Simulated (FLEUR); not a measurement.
**Magnetic state of HfCo from several starts**

A self-consistent run ends on one state, which hangs on the start. Several orders of HfCo are started in FLEUR and their energies compared.

Calculated with FLEUR MaX-R8.1; PW91; all-electron FLAPW, Dirac cores, scalar-relativistic bands.

Most raw output is cut from this account.

### 1. The structure

Symmetry: Pm-3m, No. 221, cubic system. Conventional cell: a = 3.164 Å, b = 3.164 Å, c = 3.164 Å, α = 90.00°, β = 90.00°, γ = 90.00°. Hf has 8 Co at 2.74 Å nearest. Co has 8 Hf at 2.74 Å nearest. Farther neighbours are not listed.

### 2. Order 1, typed as ferro +

The parallel start is the test of whether parallel moments hold.

inpgen writes inp.xml from crystal.txt; cutoffs, mixing, functional, smearing and local orbitals are then set in the file. The k list default-1 (kpts.xml, not shown) is a Γ-centred 8×8×8 mesh; where the ranks do not divide the number of points, some are split in two of half the weight.

inp.xml reads:

```
<?xml version="1.0" encoding="UTF-8" standalone="no"?>
<fleurInput fleurInputVersion="0.39">
   <comment>
      HfCo
   </comment>
   <calculationSetup>
      <cutoffs Kmax="3.6" Gmax="10.8" GmaxXC="10.8" numbands="0"/>
      <scfLoop itmax="90" minDistance="0.00002" maxIterBroyd="15" imix="Anderson" alpha="0.05" precondParam="0.5" spinf="2.0" sdNocoIR="T"/>
      <coreElectrons ctail="T" frcor="F" kcrel="0" coretail_lmax="0"/>
      <xcFunctional name="pw91" relativisticCorrections="F"/>
      <magnetism jspins="2"/>
      <soc l_soc="F" theta="0.0" phi="0.0" spav="F"/>
      <expertModes spex="0" secvar="F"/>
      <geometryOptimization l_f="F" forcealpha="1.0" forcemix="BFGS" epsdisp="0.00001" epsforce="0.00001"/>
      <ldaU l_linMix="F" mixParam="0.05" spinf="1.0"/>
   </calculationSetup>
   <cell>
      <bzIntegration valenceElectrons="43.0" mode="hist" fermiSmearingEnergy="0.00110248">
         <kPointListSelection listName="default-1"/>
         <xi:include xmlns:xi="http://www.w3.org/2001/XInclude" href="kpts.xml"> </xi:include>
      </bzIntegration>
      <xi:include xmlns:xi="http://www.w3.org/2001/XInclude" href="sym.xml"> </xi:include>
      <bulkLattice scale="1.0">
         <bravaisMatrix>
            <row-1>    5.9790934582343995     0.0000000000000000     0.0000000000000000</row-1>
            <row-2>    0.0000000000000000     5.9790934582343995     0.0000000000000000</row-2>
            <row-3>    0.0000000000000000     0.0000000000000000     5.9790934582343995</row-3>
         </bravaisMatrix>
      </bulkLattice>
   </cell>
   <atomSpecies>
      <species name="Hafnium (Hf)" element="Hf" atomicNumber="72">
         <mtSphere radius="2.52" gridPoints="833" logIncrement="0.016"/>
         <atomicCutoffs lmax="10" lnonsphr="8"/>
         <electronConfig flipSpins="F">
            <coreConfig>(1s1/2) (2s1/2) (2p1/2) (2p3/2) (3s1/2) (3p1/2) (3p3/2) (4s1/2) (3d3/2) (3d5/2) (4p1/2) (4p3/2) (4d3/2) (4d5/2)</coreConfig>
            <valenceConfig>(5s1/2) (5p1/2) (5p3/2) (6s1/2) (4f5/2) (4f7/2) (5d3/2) (5d5/2)</valenceConfig>
            <stateOccupation state="(5d3/2)" spinUp="0.400000" spinDown="0.400000"/>
            <stateOccupation state="(5d5/2)" spinUp="0.600000" spinDown="0.600000"/>
         </electronConfig>
         <energyParameters s="6" p="6" d="5" f="5"/>
         <lo type="SCLO" l="0" n="5" eDeriv="0"/>
         <lo type="SCLO" l="1" n="5" eDeriv="0"/>
         <lo type="SCLO" l="3" n="4" eDeriv="0"/>
      </species>
      <species name="Cobalt (Co2.000" element="Co" atomicNumber="27">
         <mtSphere radius="2.52" gridPoints="833" logIncrement="0.015"/>
         <atomicCutoffs lmax="10" lnonsphr="8"/>
         <electronConfig flipSpins="F">
            <coreConfig>(1s1/2) (2s1/2) (2p1/2) (2p3/2)</coreConfig>
            <valenceConfig>(3s1/2) (3p1/2) (3p3/2) (4s1/2) (3d3/2) (3d5/2)</valenceConfig>
            <stateOccupation state="(3d3/2)" spinUp="1.5" spinDown="1.3"/>
            <stateOccupation state="(3d5/2)" spinUp="3.0" spinDown="1.2"/>
         </electronConfig>
         <energyParameters s="4" p="4" d="3" f="4"/>
         <lo type="SCLO" l="0" n="3" eDeriv="0"/>
         <lo type="SCLO" l="1" n="3" eDeriv="0"/>
      </species>
   </atomSpecies>
   <atomGroups>
      <atomGroup species="Hafnium (Hf)">
         <relPos label="                   1">1.000/2.000 1.000/2.000 1.000/2.000</relPos>
         <force calculate="T" relaxXYZ="TTT"/>
      </atomGroup>
      <atomGroup species="Cobalt (Co2.000">
         <relPos label="                   2">.0000000000 .0000000000 .0000000000</relPos>
         <force calculate="T" relaxXYZ="TTT"/>
      </atomGroup>
   </atomGroups>
   <output dos="F" band="F" slice="F">
      <bandDOS minEnergy="-.5*Htr" maxEnergy="0.5*Htr" sigma="0.015" storeEVData="T"/>
      <plotting iplot="0" polar="F">
         <plot TwoD="T" vec1="  1.0  0.0  0.0" vec2="  0.0  1.0  0.0" vec3="  0.0  0.0  1.0" zero="  0.0  0.0  0.0" file="plot"/>
      </plotting>
      <moessbauerParams electricFieldGradient="F" isomerShift="F" coreHyperfine="F" valenceHyperfine="F"/>
   </output>
</fleurInput>
```

crystal.txt reads:

```
HfCo
&input film=F cartesian=F /
3.16400000000  0.00000000000  0.00000000000
0.00000000000  3.16400000000  0.00000000000
0.00000000000  0.00000000000  3.16400000000
1.8897261246
1.0 1.0 1.0

2
72 0.50000000000  0.50000000000  0.50000000000
27 0.00000000000  0.00000000000  0.00000000000 : 2.000

&kpt div1=8 div2=8 div3=8 gamma=T /
```

The run is started by

```
> OMP_NUM_THREADS=1 inpgen -f crystal.txt > inpgen.log  # inp.xml is then edited as shown
> OMP_NUM_THREADS=1 mpirun -n 4 fleur_MPI > fleur.log
```

The job ended after 19 s (4 MPI ranks of Arm Neoverse V2, shared host; peak memory 0.24 GiB).

This step gave:

```
free energy                                                       : -448804.8549 eV
program's band gap on this mesh (in a metal only a level spacing) : 0.03975 eV
magnetization                                                     : 0.9221 μB
final state                                                       : ferromagnetic, with opposed induced moments
largest moment                                                    : 1.055 μB
```

After 27 cycles the largest moment stands at 1.06 μB.

### 3. Start 2: antiferro q=(0,1/2,1/2) +-

Another pattern of signs weighs the neighbour shells otherwise.

The cell is doubled to 4 atoms to hold this order. The mesh is halved along the doubled vector, so that both cells sample the same points. The k list default-1 (kpts.xml, not shown) is a Γ-centred 8×4×8 mesh.

Changes to inp.xml since step 2:

```diff
@@ -17,3 +17,3 @@
    <cell>
-      <bzIntegration valenceElectrons="43.0" mode="hist" fermiSmearingEnergy="0.00110248">
+      <bzIntegration valenceElectrons="86.0" mode="hist" fermiSmearingEnergy="0.00110248">
          <kPointListSelection listName="default-1"/>
@@ -25,4 +25,4 @@
             <row-1>    5.9790934582343995     0.0000000000000000     0.0000000000000000</row-1>
-            <row-2>    0.0000000000000000     5.9790934582343995     0.0000000000000000</row-2>
-            <row-3>    0.0000000000000000     0.0000000000000000     5.9790934582343995</row-3>
+            <row-2>    0.0000000000000000    11.9581869164687991     0.0000000000000000</row-2>
+            <row-3>    0.0000000000000000     5.9790934582343995     5.9790934582343995</row-3>
          </bravaisMatrix>
@@ -58,2 +58,15 @@
       </species>
+      <species name="Cobalt (Co-2.000" element="Co" atomicNumber="27">
+         <mtSphere radius="2.52" gridPoints="833" logIncrement="0.015"/>
+         <atomicCutoffs lmax="10" lnonsphr="8"/>
+         <electronConfig flipSpins="F">
+            <coreConfig>(1s1/2) (2s1/2) (2p1/2) (2p3/2)</coreConfig>
+            <valenceConfig>(3s1/2) (3p1/2) (3p3/2) (4s1/2) (3d3/2) (3d5/2)</valenceConfig>
+            <stateOccupation state="(3d3/2)" spinUp="1.3" spinDown="1.5"/>
+            <stateOccupation state="(3d5/2)" spinUp="1.2" spinDown="3.0"/>
+         </electronConfig>
+         <energyParameters s="4" p="4" d="3" f="4"/>
+         <lo type="SCLO" l="0" n="3" eDeriv="0"/>
+         <lo type="SCLO" l="1" n="3" eDeriv="0"/>
+      </species>
    </atomSpecies>
@@ -61,3 +74,4 @@
       <atomGroup species="Hafnium (Hf)">
-         <relPos label="                   1">1.000/2.000 1.000/2.000 1.000/2.000</relPos>
+         <relPos label="                   1">1.000/2.000 .0000000000 1.000/2.000</relPos>
+         <relPos label="                   2">1.000/2.000 1.000/2.000 1.000/2.000</relPos>
          <force calculate="T" relaxXYZ="TTT"/>
@@ -65,3 +79,7 @@
       <atomGroup species="Cobalt (Co2.000">
-         <relPos label="                   2">.0000000000 .0000000000 .0000000000</relPos>
+         <relPos label="                   3">.0000000000 .0000000000 .0000000000</relPos>
+         <force calculate="T" relaxXYZ="TTT"/>
+      </atomGroup>
+      <atomGroup species="Cobalt (Co-2.000">
+         <relPos label="                   4">.0000000000 1.000/2.000 .0000000000</relPos>
          <force calculate="T" relaxXYZ="TTT"/>
```

crystal.txt reads:

```
HfCo
&input film=F cartesian=F /
3.16400000000  0.00000000000  0.00000000000
0.00000000000  6.32800000000  0.00000000000
0.00000000000  3.16400000000  3.16400000000
1.8897261246
1.0 1.0 1.0

4
72 0.50000000000  0.00000000000  0.50000000000
72 0.50000000000  0.50000000000  0.50000000000
27 0.00000000000  0.00000000000  0.00000000000 : 2.000
27 0.00000000000  0.50000000000  0.00000000000 : -2.000

&kpt div1=8 div2=4 div3=8 gamma=T /
```

Elapsed: 5.5 min, on 4 MPI ranks; peak memory 0.41 GiB.

The run was cut off at its time limit.

After 82 cycles the density distance stands at 0.022 me/bohr³, above the threshold of 2e-05.

### 4. Start 3: antiferro q=(0,0,1/2) +-

The cell is doubled to 4 atoms to hold this order. The mesh is halved along the doubled vector, so that both cells sample the same points. The k list default-1 (kpts.xml, not shown) is a Γ-centred 8×8×4 mesh.

Changes to inp.xml since step 3:

```diff
@@ -25,4 +25,4 @@
             <row-1>    5.9790934582343995     0.0000000000000000     0.0000000000000000</row-1>
-            <row-2>    0.0000000000000000    11.9581869164687991     0.0000000000000000</row-2>
-            <row-3>    0.0000000000000000     5.9790934582343995     5.9790934582343995</row-3>
+            <row-2>    0.0000000000000000     5.9790934582343995     0.0000000000000000</row-2>
+            <row-3>    0.0000000000000000     0.0000000000000000    11.9581869164687991</row-3>
          </bravaisMatrix>
@@ -74,4 +74,4 @@
       <atomGroup species="Hafnium (Hf)">
-         <relPos label="                   1">1.000/2.000 .0000000000 1.000/2.000</relPos>
-         <relPos label="                   2">1.000/2.000 1.000/2.000 1.000/2.000</relPos>
+         <relPos label="                   1">1.000/2.000 1.000/2.000 1.000/4.000</relPos>
+         <relPos label="                   2">1.000/2.000 1.000/2.000 -1.000/4.000</relPos>
          <force calculate="T" relaxXYZ="TTT"/>
@@ -83,3 +83,3 @@
       <atomGroup species="Cobalt (Co-2.000">
-         <relPos label="                   4">.0000000000 1.000/2.000 .0000000000</relPos>
+         <relPos label="                   4">.0000000000 .0000000000 1.000/2.000</relPos>
          <force calculate="T" relaxXYZ="TTT"/>
```

crystal.txt reads:

```
HfCo
&input film=F cartesian=F /
3.16400000000  0.00000000000  0.00000000000
0.00000000000  3.16400000000  0.00000000000
0.00000000000  0.00000000000  6.32800000000
1.8897261246
1.0 1.0 1.0

4
72 0.50000000000  0.50000000000  0.25000000000
72 0.50000000000  0.50000000000  0.75000000000
27 0.00000000000  0.00000000000  0.00000000000 : 2.000
27 0.00000000000  0.00000000000  0.50000000000 : -2.000

&kpt div1=8 div2=8 div3=4 gamma=T /
```

The job ended after 3.7 min (4 MPI ranks; peak memory 0.35 GiB).

The run stopped without converging, so none of its numbers is a property of the system.

After 90 cycles the density distance stands at 0.18 me/bohr³, above the threshold of 2e-05.

### 5. Order 4, typed as antiferro q=(1/2,1/2,1/2) +-

This order needs a doubled cell of 4 atoms. The mesh is halved along the doubled vector, so that both cells sample the same points. The k list default-1 (kpts.xml, not shown) is a Γ-centred 4×8×8 mesh.

Changes to inp.xml since step 4:

```diff
@@ -24,5 +24,5 @@
          <bravaisMatrix>
-            <row-1>    5.9790934582343995     0.0000000000000000     0.0000000000000000</row-1>
-            <row-2>    0.0000000000000000     5.9790934582343995     0.0000000000000000</row-2>
-            <row-3>    0.0000000000000000     0.0000000000000000    11.9581869164687991</row-3>
+            <row-1>   11.9581869164687991     0.0000000000000000     0.0000000000000000</row-1>
+            <row-2>    5.9790934582343995     5.9790934582343995     0.0000000000000000</row-2>
+            <row-3>    5.9790934582343995     0.0000000000000000     5.9790934582343995</row-3>
          </bravaisMatrix>
@@ -74,4 +74,4 @@
       <atomGroup species="Hafnium (Hf)">
-         <relPos label="                   1">1.000/2.000 1.000/2.000 1.000/4.000</relPos>
-         <relPos label="                   2">1.000/2.000 1.000/2.000 -1.000/4.000</relPos>
+         <relPos label="                   1">-1.000/4.000 1.000/2.000 1.000/2.000</relPos>
+         <relPos label="                   2">1.000/4.000 1.000/2.000 1.000/2.000</relPos>
          <force calculate="T" relaxXYZ="TTT"/>
@@ -83,3 +83,3 @@
       <atomGroup species="Cobalt (Co-2.000">
-         <relPos label="                   4">.0000000000 .0000000000 1.000/2.000</relPos>
+         <relPos label="                   4">1.000/2.000 .0000000000 .0000000000</relPos>
          <force calculate="T" relaxXYZ="TTT"/>
```

crystal.txt reads:

```
HfCo
&input film=F cartesian=F /
6.32800000000  0.00000000000  0.00000000000
3.16400000000  3.16400000000  0.00000000000
3.16400000000  0.00000000000  3.16400000000
1.8897261246
1.0 1.0 1.0

4
72 0.75000000000  0.50000000000  0.50000000000
72 0.25000000000  0.50000000000  0.50000000000
27 0.00000000000  0.00000000000  0.00000000000 : 2.000
27 0.50000000000  0.00000000000  0.00000000000 : -2.000

&kpt div1=4 div2=8 div3=8 gamma=T /
```

It took 82 s on 4 MPI ranks; peak memory 0.34 GiB; 5.5 min of CPU time.

Numbers from this step:

- free energy: -897609.6387 eV
- program's band gap on this mesh (in a metal only a level spacing): 3.76e-5 eV
- magnetization: 0 μB
- final state: antiferromagnetic
- largest moment: 0.6651 μB

It lies 35.5 meV a seeded atom over the first start, and its largest moment is 0.665 μB against 1.06 μB.

### 6. Start 5: no spin polarisation

A spinless run gives the zero against which the gain from the moments is read.

The k list default-1 (kpts.xml, not shown) is a Γ-centred 8×8×8 mesh.

inp.xml reads:

```
<?xml version="1.0" encoding="UTF-8" standalone="no"?>
<fleurInput fleurInputVersion="0.39">
   <comment>
      HfCo
   </comment>
   <calculationSetup>
      <cutoffs Kmax="3.6" Gmax="10.8" GmaxXC="10.8" numbands="0"/>
      <scfLoop itmax="90" minDistance="0.00002" maxIterBroyd="15" imix="Anderson" alpha="0.05" precondParam="0.5" spinf="2.0" sdNocoIR="T"/>
      <coreElectrons ctail="T" frcor="F" kcrel="0" coretail_lmax="0"/>
      <xcFunctional name="pw91" relativisticCorrections="F"/>
      <magnetism jspins="1"/>
      <soc l_soc="F" theta="0.0" phi="0.0" spav="F"/>
      <expertModes spex="0" secvar="F"/>
      <geometryOptimization l_f="F" forcealpha="1.0" forcemix="BFGS" epsdisp="0.00001" epsforce="0.00001"/>
      <ldaU l_linMix="F" mixParam="0.05" spinf="1.0"/>
   </calculationSetup>
   <cell>
      <bzIntegration valenceElectrons="43.0" mode="hist" fermiSmearingEnergy="0.00110248">
         <kPointListSelection listName="default-1"/>
         <xi:include xmlns:xi="http://www.w3.org/2001/XInclude" href="kpts.xml"> </xi:include>
      </bzIntegration>
      <xi:include xmlns:xi="http://www.w3.org/2001/XInclude" href="sym.xml"> </xi:include>
      <bulkLattice scale="1.0">
         <bravaisMatrix>
            <row-1>    5.9790934582343995     0.0000000000000000     0.0000000000000000</row-1>
            <row-2>    0.0000000000000000     5.9790934582343995     0.0000000000000000</row-2>
            <row-3>    0.0000000000000000     0.0000000000000000     5.9790934582343995</row-3>
         </bravaisMatrix>
      </bulkLattice>
   </cell>
   <atomSpecies>
      <species name="Hafnium (Hf)" element="Hf" atomicNumber="72">
         <mtSphere radius="2.52" gridPoints="833" logIncrement="0.016"/>
         <atomicCutoffs lmax="10" lnonsphr="8"/>
         <electronConfig flipSpins="F">
            <coreConfig>(1s1/2) (2s1/2) (2p1/2) (2p3/2) (3s1/2) (3p1/2) (3p3/2) (4s1/2) (3d3/2) (3d5/2) (4p1/2) (4p3/2) (4d3/2) (4d5/2)</coreConfig>
            <valenceConfig>(5s1/2) (5p1/2) (5p3/2) (6s1/2) (4f5/2) (4f7/2) (5d3/2) (5d5/2)</valenceConfig>
            <stateOccupation state="(5d3/2)" spinUp="0.400000" spinDown="0.400000"/>
            <stateOccupation state="(5d5/2)" spinUp="0.600000" spinDown="0.600000"/>
         </electronConfig>
         <energyParameters s="6" p="6" d="5" f="5"/>
         <lo type="SCLO" l="0" n="5" eDeriv="0"/>
         <lo type="SCLO" l="1" n="5" eDeriv="0"/>
         <lo type="SCLO" l="3" n="4" eDeriv="0"/>
      </species>
      <species name="Cobalt (Co)" element="Co" atomicNumber="27">
         <mtSphere radius="2.52" gridPoints="833" logIncrement="0.015"/>
         <atomicCutoffs lmax="10" lnonsphr="8"/>
         <electronConfig flipSpins="F">
            <coreConfig>(1s1/2) (2s1/2) (2p1/2) (2p3/2)</coreConfig>
            <valenceConfig>(3s1/2) (3p1/2) (3p3/2) (4s1/2) (3d3/2) (3d5/2)</valenceConfig>
            <stateOccupation state="(3d3/2)" spinUp="1.400000" spinDown="1.400000"/>
            <stateOccupation state="(3d5/2)" spinUp="2.100000" spinDown="2.100000"/>
         </electronConfig>
         <energyParameters s="4" p="4" d="3" f="4"/>
         <lo type="SCLO" l="0" n="3" eDeriv="0"/>
         <lo type="SCLO" l="1" n="3" eDeriv="0"/>
      </species>
   </atomSpecies>
   <atomGroups>
      <atomGroup species="Hafnium (Hf)">
         <relPos label="                   1">1.000/2.000 1.000/2.000 1.000/2.000</relPos>
         <force calculate="T" relaxXYZ="TTT"/>
      </atomGroup>
      <atomGroup species="Cobalt (Co)">
         <relPos label="                   2">.0000000000 .0000000000 .0000000000</relPos>
         <force calculate="T" relaxXYZ="TTT"/>
      </atomGroup>
   </atomGroups>
   <output dos="F" band="F" slice="F">
      <bandDOS minEnergy="-.5*Htr" maxEnergy="0.5*Htr" sigma="0.015" storeEVData="T"/>
      <plotting iplot="0" polar="F">
         <plot TwoD="T" vec1="  1.0  0.0  0.0" vec2="  0.0  1.0  0.0" vec3="  0.0  0.0  1.0" zero="  0.0  0.0  0.0" file="plot"/>
      </plotting>
      <moessbauerParams electricFieldGradient="F" isomerShift="F" coreHyperfine="F" valenceHyperfine="F"/>
   </output>
</fleurInput>
```

crystal.txt reads:

```
HfCo
&input film=F cartesian=F /
3.16400000000  0.00000000000  0.00000000000
0.00000000000  3.16400000000  0.00000000000
0.00000000000  0.00000000000  3.16400000000
1.8897261246
1.0 1.0 1.0

2
72 0.50000000000  0.50000000000  0.50000000000
27 0.00000000000  0.00000000000  0.00000000000

&kpt div1=8 div2=8 div3=8 gamma=T /
```

Run time: 10 s. Hardware: 4 MPI ranks; peak memory 0.21 GiB; 41 s of CPU time.

This step gave:

```yaml
free_energy: -448804.8171 eV
program_s_band_gap_on_this_mesh_in_a_metal_only_a_level_spacing: 0.03550 eV
final_state: non-magnetic (no spin polarisation)
```

It lies 37.8 meV a seeded atom over the first start.

### 7. An attempt with other settings

A slip in the input shows what the program catches and what it lets pass.

Changes to inp.xml since step 2:

```diff
@@ -7,3 +7,3 @@
       <cutoffs Kmax="3.6" Gmax="10.8" GmaxXC="10.8" numbands="0"/>
-      <scfLoop itmax="90" minDistance="0.00002" maxIterBroyd="15" imix="Anderson" alpha="0.05" precondParam="0.5" spinf="2.0" sdNocoIR="T"/>
+      <scfLoop itmax="100" minDistance="0.00002" maxIterBroyd="15" imix="Anderson" alpha="small" precondParam="0.5" spinf="2.0" sdNocoIR="T"/>
       <coreElectrons ctail="T" frcor="F" kcrel="0" coretail_lmax="0"/>
```

crystal.txt is that of step 2.

The job ended after 2.6 s (4 MPI ranks; peak memory 0.12 GiB).

The program refused the input before any cycle.

The program's message: “Error in expression:Unknown character string found: small”

The fault in the input: a word for a number.

The field takes a number or an expression of known constants, and this word is neither.

### 8. Ranking

Free energies are divided by the number of seeded atoms, so that cells of unlike size compare. Wavevectors q in the names are fractions of the primitive cell's reciprocal vectors.

Orders:

```csv
start,final state,typed order kept,energy over the lowest (meV a seeded atom),largest sphere moment (μB),net moment (μB a primitive cell),mesh matched,CPU time (s)
ferro +,"ferromagnetic, with opposed induced moments",yes,0,1.055,0.9221,yes,76.96
"antiferro q=(1/2,1/2,1/2) +-",antiferromagnetic,yes,35.52,0.6651,0,yes,328.2
no spin polarisation,non-magnetic,-,37.8,0,0,yes,40.68
```

(Part 1 of 2 ends here.)

[Logs and program files are shortened in this print: banners, set-up blocks, solver, clock and traceback lines can be left out without a mark of their own.]

[Logs are printed without paths, hosts, clocks, repeated set-up lines and the standing remarks that a program may print on its own settings, such as how far it seeks lower states.]

[Hosts, paths, dates, database ids (printed as entryN), source tags and the programs' standing remarks are cut or masked in the printed files.]

[Where a cell is said to come from a database of computed structures, the database is the Materials Project.]
